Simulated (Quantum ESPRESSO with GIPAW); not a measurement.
# 11B and 1H NMR of NaB3H8, calculated

Wanted: NMR shieldings for each site of NaB3H8.

Calculated with Quantum ESPRESSO with GIPAW 8.0dev (patched build); DFT, PBEsol, plane-wave PAW (pslibrary 1.0.0 recipes), scalar-relativistic, GIPAW; a patched development version of the program.

## Step 1: Starting point

The structure is orthorhombic, space group Pmmn (No. 59). The conventional cell has a = 4.714 Å, b = 8.432 Å, c = 5.984 Å, α = 90.00°, β = 90.00°, γ = 90.00°. Na has 6 H at 2.31 to 2.47 Å and 4 B at 3.04 Å nearest. Nearest to B lie 8 H at 1.22 to 2.58 Å and 2 B at 1.78 to 1.79 Å and 2 Na at 3.04 Å. Nearest to B lie 4 H at 1.22 to 1.43 Å and 2 B at 1.79 Å. Nearest to H lie 1 B at 1.22 Å and 2 H at 1.91 to 2.04 Å and 1 Na at 2.31 Å. H has 1 B at 1.22 Å and 3 H at 2.00 to 2.06 Å and 1 Na at 2.47 Å nearest. H has 1 B at 1.28 Å nearest. Farther neighbours are not listed.

The cell is a computed entry of the Materials Project; it need not be the form that is stable at ambient conditions.

This structure had its atoms relaxed beforehand (DFT, PBEsol, plane-wave PAW (pslibrary 1.0.0 recipes), Quantum ESPRESSO with GIPAW), starting from the database entry, since shieldings follow bond lengths closely.

## Step 2: The SCF step

GIPAW is a response on top of the ground state, so the wavefunctions come first. Their errors pass straight into the induced current, hence the tight threshold. No empty states are asked for: the response is solved without them. The mesh has a spacing of 0.27 Å⁻¹ at most. The PAW files were made with ld1.x from the pslibrary 1.0.0 recipes, with GIPAW reconstruction switched on.

File scf.in:

```
&control
  calculation = 'scf'
  prefix = 'x'
  outdir = './tmp/'
  pseudo_dir = './'
/
&system
  ibrav = 0
  nat = 24
  ntyp = 3
  ecutwfc = 75
  ecutrho = 450
  nbnd = 26
/
&electrons
  conv_thr = 1.0d-10
  mixing_beta = 0.7
  electron_maxstep = 100
/
ATOMIC_SPECIES
  Na 22.990 Na.pbesol-spn-kjpaw_psl.1.0.0-gipaw.UPF
  B 10.810 B.pbesol-n-kjpaw_psl.1.0.0-gipaw.UPF
  H 1.008 H.pbesol-kjpaw_psl.1.0.0-gipaw.UPF
CELL_PARAMETERS angstrom
  4.71388500 0.00000000 0.00000000
  0.00000000 8.43179400 0.00000000
  0.00000000 0.00000000 5.98412100
ATOMIC_POSITIONS crystal
  Na 0.00000000 0.00000000 0.04005713
  Na 0.50000000 0.50000000 0.95994287
  B 0.50000000 0.10529678 0.75597347
  B 0.00000000 0.60529678 0.24402653
  B -0.00000000 0.39470322 0.24402653
  B 0.50000000 0.89470322 0.75597347
  B 0.50000000 0.00000000 0.49712374
  B 0.00000000 0.50000000 0.50287626
  H 0.28349358 0.16520159 0.82864831
  H 0.71650642 0.83479841 0.82864831
  H 0.21650642 0.33479841 0.17135169
  H 0.78349358 0.33479841 0.17135169
  H 0.28349358 0.83479841 0.82864831
  H 0.71650642 0.16520159 0.82864831
  H 0.78349358 0.66520159 0.17135169
  H 0.21650642 0.66520159 0.17135169
  H 0.71862193 -0.00000000 0.38924059
  H 0.28137807 0.00000000 0.38924059
  H 0.21862193 0.50000000 0.61075941
  H 0.78137807 0.50000000 0.61075941
  H 0.50000000 0.16403685 0.55912349
  H 0.00000000 0.66403685 0.44087651
  H 0.00000000 0.33596315 0.44087651
  H 0.50000000 0.83596315 0.55912349
K_POINTS automatic
  5 3 4 1 1 1
```

Command:

```
$ mpirun -np 4 pw.x -nk 4 -in scf.in > scf.out
```

The program printed:

```text
using ibrav=0 with symmetry is DISCOURAGED, use correct ibrav instead

     bravais-lattice index     =            0
     lattice parameter (alat)  =       8.9080  a.u.
     unit-cell volume          =    1605.0772 (a.u.)^3
     number of atoms/cell      =           24
     number of atomic types    =            3
     number of electrons       =        52.00
     number of Kohn-Sham states=           26
     kinetic-energy cutoff     =      75.0000  Ry
     charge density cutoff     =     450.0000  Ry
     scf convergence threshold =      1.0E-10
     mixing beta               =       0.7000
     number of iterations used =            8  plain     mixing
     Exchange-correlation= SLA-PW-PSX-PSC
                           (   1   4  10   8   0   0   0)
[...]
Na                9.00    22.99000     Na( 1.00)
     B                 3.00    10.81000     B ( 1.00)
     H                 1.00     1.00800     H ( 1.00)

      8 Sym. Ops., with inversion, found ( 4 have fractional translation)
[...]
number of k points=    12
[...]
Dense  grid:   258707 G-vectors     FFT dimensions: (  64, 108,  80)

     Smooth grid:   140853 G-vectors     FFT dimensions: (  50,  90,  64)

     Initial potential from superposition of free atoms

     starting charge      51.9853, renormalised to      52.0000
     Starting wfcs are   50 randomized atomic wfcs

     Self-consistent Calculation

     iteration #  1     ecut=    75.00 Ry     beta= 0.70
     Davidson diagonalization with overlap
     ethr =  1.00E-02,  avg # of iterations =  2.0

     total energy              =    -302.40608780 Ry
     estimated scf accuracy    <       1.90853048 Ry

     iteration #  2     ecut=    75.00 Ry     beta= 0.70
     Davidson diagonalization with overlap
     ethr =  3.67E-03,  avg # of iterations =  2.0

     total energy              =    -302.76013706 Ry
     estimated scf accuracy    <       0.34130548 Ry

     iteration #  3     ecut=    75.00 Ry     beta= 0.70
     Davidson diagonalization with overlap
     ethr =  6.56E-04,  avg # of iterations =  2.0

     total energy              =    -302.83119430 Ry
     estimated scf accuracy    <       0.01098769 Ry

[...]
total energy              =    -302.83737887 Ry
[...]
iteration # 12     ecut=    75.00 Ry     beta= 0.70
     Davidson diagonalization with overlap
     ethr =  1.45E-12,  avg # of iterations =  4.2

     total energy              =    -302.83737887 Ry
     estimated scf accuracy    <          6.9E-10 Ry

     iteration # 13     ecut=    75.00 Ry     beta= 0.70
     Davidson diagonalization with overlap
     ethr =  1.32E-12,  avg # of iterations =  2.0

     End of self-consistent calculation
     [one-electron energies left out]

!    total energy              =    -302.83737887 Ry
     total all-electron energy =      -963.625553 Ry
     estimated scf accuracy    <          3.3E-11 Ry

     The total energy is the sum of the following terms:
     one-electron contribution =    -202.59074013 Ry
     hartree contribution      =     113.98555930 Ry
     xc contribution           =     -57.24948554 Ry
     ewald contribution        =     -98.57251956 Ry
     one-center paw contrib.   =     -58.41019293 Ry

     convergence has been achieved in  13 iterations
[...]
JOB DONE.
```

Elapsed: 21 s, on 4 MPI ranks of AMD EPYC 9R45, shared host; peak memory 1.2 GiB.

It converged in 13 cycles to an estimated accuracy of 3e-11 Ry, on 12 irreducible k-points.

## Step 3: Shieldings

A uniform field breaks periodicity, so gipaw.x applies it as a wave of small q and takes the limit. It solves for the first-order states, builds the induced current and gets the field at each nucleus by Biot–Savart; the PAW spheres add what the smooth waves miss near the nuclei. pawproj makes the reconstruction use the PAW data sets' own projectors.

File nmr.in:

```
&inputgipaw
  job = 'nmr'
  prefix = 'x'
  tmp_dir = './tmp/'
  restart_mode = 'from_scratch'
  verbosity = 'low'
  q_gipaw = 0.01
  spline_ps = .true.
  conv_threshold = 1.0d-11
  use_nmr_macroscopic_shape = .false.
  pawproj(1) = .true.
  pawproj(2) = .true.
  pawproj(3) = .true.
/
```

Command:

```
$ mpirun -np 4 gipaw.x -in nmr.in > nmr.out
```

The program printed:

```text
[banner, memory and clock lines left out]
[a note of our patched build left out]

     Parallelizing q-star over 1 images

     IMPORTANT: XC functional enforced from input :
     Exchange-correlation= PBESOL
                           (   1   4  10   8   0   0   0)
     Any further DFT definition will be discarded
     Please, verify this is what you really want

[...]
projs nearly linearly dependent: l=0  n1,n2= 1, 2  s=  0.99970544
[...]
alpha_pv=     99.1155 eV

     spline_ps is .false., expect some extrapolation errors

     q-space interpolation up to    90.00 Rydberg

     GIPAW job: nmr
     NMR macroscopic correction: no
[...]
Computing the magnetic susceptibility     isolve=0    ethr=  0.1000E-10
     Starting from scratch
     k-point #    1 of    12      pool #  1    cpu time:       1.1
[...]
End of magnetic susceptibility calculation

     f-sum rule (1st term):
           -46.3473          0.0000          0.0000
             0.0000        -46.3515          0.0000
             0.0000          0.0000        -46.3483

     f-sum rule (2nd term):
            -0.7643          0.0000          0.0000
             0.0000         -0.7608          0.0000
             0.0000          0.0000         -0.7636

     f-sum rule (should be   -47.1087):
           -47.1116          0.0000          0.0000
             0.0000        -47.1123          0.0000
             0.0000          0.0000        -47.1119

[... susceptibilities left out ...]
     Contributions to the NMR chemical shifts: -------------------------------

     Macroscopic shape contribution in ppm:                    0.00
             0.0000          0.0000          0.0000
             0.0000          0.0000          0.0000
             0.0000          0.0000          0.0000

     Core contribution in ppm:

     Atom  1  Na  pos: (  0.000000  0.000000  0.050851)  core sigma:         376.66
     Atom  2  Na  pos: (  0.500000  0.894357  1.218616)  core sigma:         376.66
     Atom  3  B   pos: (  0.500000  0.188346  0.959683)  core sigma:         164.77
     Atom  4  B   pos: (  0.000000  1.082703  0.309784)  core sigma:         164.77
     Atom  5  B   pos: (  0.000000  0.706011  0.309784)  core sigma:         164.77
     Atom  6  B   pos: (  0.500000  1.600369  0.959683)  core sigma:         164.77
     Atom  7  B   pos: (  0.500000  0.000000  0.631082)  core sigma:         164.77
     Atom  8  B   pos: (  0.000000  0.894357  0.638385)  core sigma:         164.77
     Atom  9  H   pos: (  0.283494  0.295498  1.051942)  core sigma:           0.00
     Atom 10  H   pos: (  0.716506  1.493216  1.051942)  core sigma:           0.00
     Atom 11  H   pos: (  0.216506  0.598859  0.217525)  core sigma:           0.00
     Atom 12  H   pos: (  0.783494  0.598859  0.217525)  core sigma:           0.00
     Atom 13  H   pos: (  0.283494  1.493216  1.051942)  core sigma:           0.00
     Atom 14  H   pos: (  0.716506  0.295498  1.051942)  core sigma:           0.00
     Atom 15  H   pos: (  0.783494  1.189856  0.217525)  core sigma:           0.00
     Atom 16  H   pos: (  0.216506  1.189856  0.217525)  core sigma:           0.00
     Atom 17  H   pos: (  0.718622  0.000000  0.494128)  core sigma:           0.00
     Atom 18  H   pos: (  0.281378  0.000000  0.494128)  core sigma:           0.00
[...]
Atom 23  H   pos: (  0.000000  0.600942  0.559678)  core sigma:           0.00
     Atom 24  H   pos: (  0.500000  1.495299  0.709789)  core sigma:           0.00

     Bare contribution in ppm:

     Atom  1  Na  pos: (  0.000000  0.000000  0.050851)  bare sigma:         128.84
[...]
Atom  2  Na  pos: (  0.500000  0.894357  1.218616)  bare sigma:         128.84
[...]
Atom  3  B   pos: (  0.500000  0.188346  0.959683)  bare sigma:          -2.55
[...]
Atom  4  B   pos: (  0.000000  1.082703  0.309784)  bare sigma:          -2.55
[...]
Atom  5  B   pos: (  0.000000  0.706011  0.309784)  bare sigma:          -2.55
[...]
Atom  6  B   pos: (  0.500000  1.600369  0.959683)  bare sigma:          -2.55
[...]
Atom  7  B   pos: (  0.500000  0.000000  0.631082)  bare sigma:         -26.84
[...]
Atom  8  B   pos: (  0.000000  0.894357  0.638385)  bare sigma:         -26.84
[...]
Atom  9  H   pos: (  0.283494  0.295498  1.051942)  bare sigma:          23.55
[...]
Atom 10  H   pos: (  0.716506  1.493216  1.051942)  bare sigma:          23.55
[...]
Atom 11  H   pos: (  0.216506  0.598859  0.217525)  bare sigma:          23.55
[...]
Atom 12  H   pos: (  0.783494  0.598859  0.217525)  bare sigma:          23.55
[...]
Atom 13  H   pos: (  0.283494  1.493216  1.051942)  bare sigma:          23.55
[...]
Atom 14  H   pos: (  0.716506  0.295498  1.051942)  bare sigma:          23.55
[...]
Atom 15  H   pos: (  0.783494  1.189856  0.217525)  bare sigma:          23.55
[...]
Atom 16  H   pos: (  0.216506  1.189856  0.217525)  bare sigma:          23.55
[...]
Paramagnetic US L_R Q_R contribution in ppm:

     Atom  1  Na  pos: (  0.000000  0.000000  0.050851)  para_lq sigma:        -658.78
[...]
Atom  2  Na  pos: (  0.500000  0.894357  1.218616)  para_lq sigma:        -658.78
[...]
Atom  3  B   pos: (  0.500000  0.188346  0.959683)  para_lq sigma:          -2.88
[...]
Atom  4  B   pos: (  0.000000  1.082703  0.309784)  para_lq sigma:          -2.88
[...]
Atom  5  B   pos: (  0.000000  0.706011  0.309784)  para_lq sigma:          -2.88
[...]
Atom  6  B   pos: (  0.500000  1.600369  0.959683)  para_lq sigma:          -2.88
[...]
Atom  7  B   pos: (  0.500000  0.000000  0.631082)  para_lq sigma:          -2.77
[...]
Atom  8  B   pos: (  0.000000  0.894357  0.638385)  para_lq sigma:          -2.77
[...]
Atom  9  H   pos: (  0.283494  0.295498  1.051942)  para_lq sigma:           0.00
[...]
Atom 10  H   pos: (  0.716506  1.493216  1.051942)  para_lq sigma:           0.00
[...]
Atom 11  H   pos: (  0.216506  0.598859  0.217525)  para_lq sigma:           0.00
[...]
Atom 12  H   pos: (  0.783494  0.598859  0.217525)  para_lq sigma:           0.00
[...]
Atom 13  H   pos: (  0.283494  1.493216  1.051942)  para_lq sigma:           0.00
[...]
Atom 14  H   pos: (  0.716506  0.295498  1.051942)  para_lq sigma:           0.00
[...]
Atom 15  H   pos: (  0.783494  1.189856  0.217525)  para_lq sigma:           0.00
[...]
Atom 16  H   pos: (  0.216506  1.189856  0.217525)  para_lq sigma:           0.00
[...]
Atom 17  H   pos: (  0.718622  0.000000  0.494128)  para_lq sigma:           0.00
[...]
Atom 18  H   pos: (  0.281378  0.000000  0.494128)  para_lq sigma:           0.00
[...]
Atom 23  H   pos: (  0.000000  0.600942  0.559678)  para_lq sigma:           0.00
[...]
Atom 24  H   pos: (  0.500000  1.495299  0.709789)  para_lq sigma:           0.00
[...]
Total NMR chemical shifts in ppm: ---------------------------------------
     (adopting the Simpson convention for anisotropy and asymmetry)-----------

     Atom  1  Na  pos: (  0.000000  0.000000  0.050851)  Total sigma:         566.80
           570.9903          0.0000          0.0000
             0.0000        559.9813          0.0000
            -0.0000          0.0000        569.4197

     Na      1    anisotropy:    -10.22    eta:    0.2304
[...]
Atom  2  Na  pos: (  0.500000  0.894357  1.218616)  Total sigma:         566.80
[... its tensor is left out ...]
     Atom  3  B   pos: (  0.500000  0.188346  0.959683)  Total sigma:         142.55
           157.1857          0.0000          0.0000
            -0.0000        125.2539         -2.3221
            -0.0000          6.7272        145.2230

     B       3    anisotropy:    -26.31    eta:    0.6683
[...]
Atom  4  B   pos: (  0.000000  1.082703  0.309784)  Total sigma:         142.55
[... its tensor is left out ...]
     Atom  5  B   pos: (  0.000000  0.706011  0.309784)  Total sigma:         142.55
[... its tensor is left out ...]
     Atom  6  B   pos: (  0.500000  1.600369  0.959683)  Total sigma:         142.55
[... its tensor is left out ...]
     Atom  7  B   pos: (  0.500000  0.000000  0.631082)  Total sigma:         108.58
            88.8623         -0.0000          0.0000
            -0.0000        116.4515          0.0000
             0.0000         -0.0000        120.4302

     B       7    anisotropy:    -29.58    eta:    0.2018
[...]
Atom  8  B   pos: (  0.000000  0.894357  0.638385)  Total sigma:         108.58
[... its tensor is left out ...]
     Atom  9  H   pos: (  0.283494  0.295498  1.051942)  Total sigma:          24.60
            26.3606         -4.3072         -3.2577
            -1.1859         24.2605          0.8880
            -1.6852          1.3467         23.1911

     H       9    anisotropy:      7.20    eta:    0.1958
[...]
Atom 10  H   pos: (  0.716506  1.493216  1.051942)  Total sigma:          24.60
[... its tensor is left out ...]
     Atom 11  H   pos: (  0.216506  0.598859  0.217525)  Total sigma:          24.60
[... its tensor is left out ...]
     Atom 12  H   pos: (  0.783494  0.598859  0.217525)  Total sigma:          24.60
[... its tensor is left out ...]
     Atom 13  H   pos: (  0.283494  1.493216  1.051942)  Total sigma:          24.60
[... its tensor is left out ...]
     Atom 14  H   pos: (  0.716506  0.295498  1.051942)  Total sigma:          24.60
[... its tensor is left out ...]
     Atom 15  H   pos: (  0.783494  1.189856  0.217525)  Total sigma:          24.60
[... its tensor is left out ...]
     Atom 16  H   pos: (  0.216506  1.189856  0.217525)  Total sigma:          24.60
[... its tensor is left out ...]
     Atom 17  H   pos: (  0.718622  0.000000  0.494128)  Total sigma:          22.70
            20.5997          0.0000         -5.1719
            -0.0000         22.9391          0.0000
            -2.4038         -0.0000         24.5649

     H      17    anisotropy:     -6.59    eta:    0.8917
[...]
Atom 18  H   pos: (  0.281378  0.000000  0.494128)  Total sigma:          22.70
[... its tensor is left out ...]
     Atom 19  H   pos: (  0.218622  0.894357  0.775339)  Total sigma:          22.70
[... its tensor is left out ...]
     Atom 20  H   pos: (  0.781378  0.894357  0.775339)  Total sigma:          22.70
[... its tensor is left out ...]
     Atom 21  H   pos: (  0.500000  0.293415  0.709789)  Total sigma:          25.05
            23.9209          0.0000          0.0000
            -0.0000         27.1346         -2.0535
            -0.0000         -2.8782         24.0807

     H      21    anisotropy:      5.19    eta:    0.3505
[...]
Atom 22  H   pos: (  0.000000  1.187772  0.559678)  Total sigma:          25.05
[... its tensor is left out ...]
     Atom 23  H   pos: (  0.000000  0.600942  0.559678)  Total sigma:          25.05
[... its tensor is left out ...]
     Atom 24  H   pos: (  0.500000  1.495299  0.709789)  Total sigma:          25.05
[... its tensor is left out ...]
```

The job ended after 4.6 min (4 MPI ranks; peak memory 0.68 GiB; 18 min of CPU time).

(Part 1 of 2 ends here.)

[Banner, clock, file and message-heading lines were taken out of the pw.x and gipaw.x logs.]

[Logs are printed without paths, hosts, clocks, repeated set-up lines and the standing remarks that a program may print on its own settings, such as how far it seeks lower states.]

[Hosts, paths, dates, database ids (printed as entryN), source tags and the programs' standing remarks are cut or masked in the printed files.]

[Where no reference line passes its bar on scatter, no shift is given, so a measured shift of this compound may stand uncompared.]
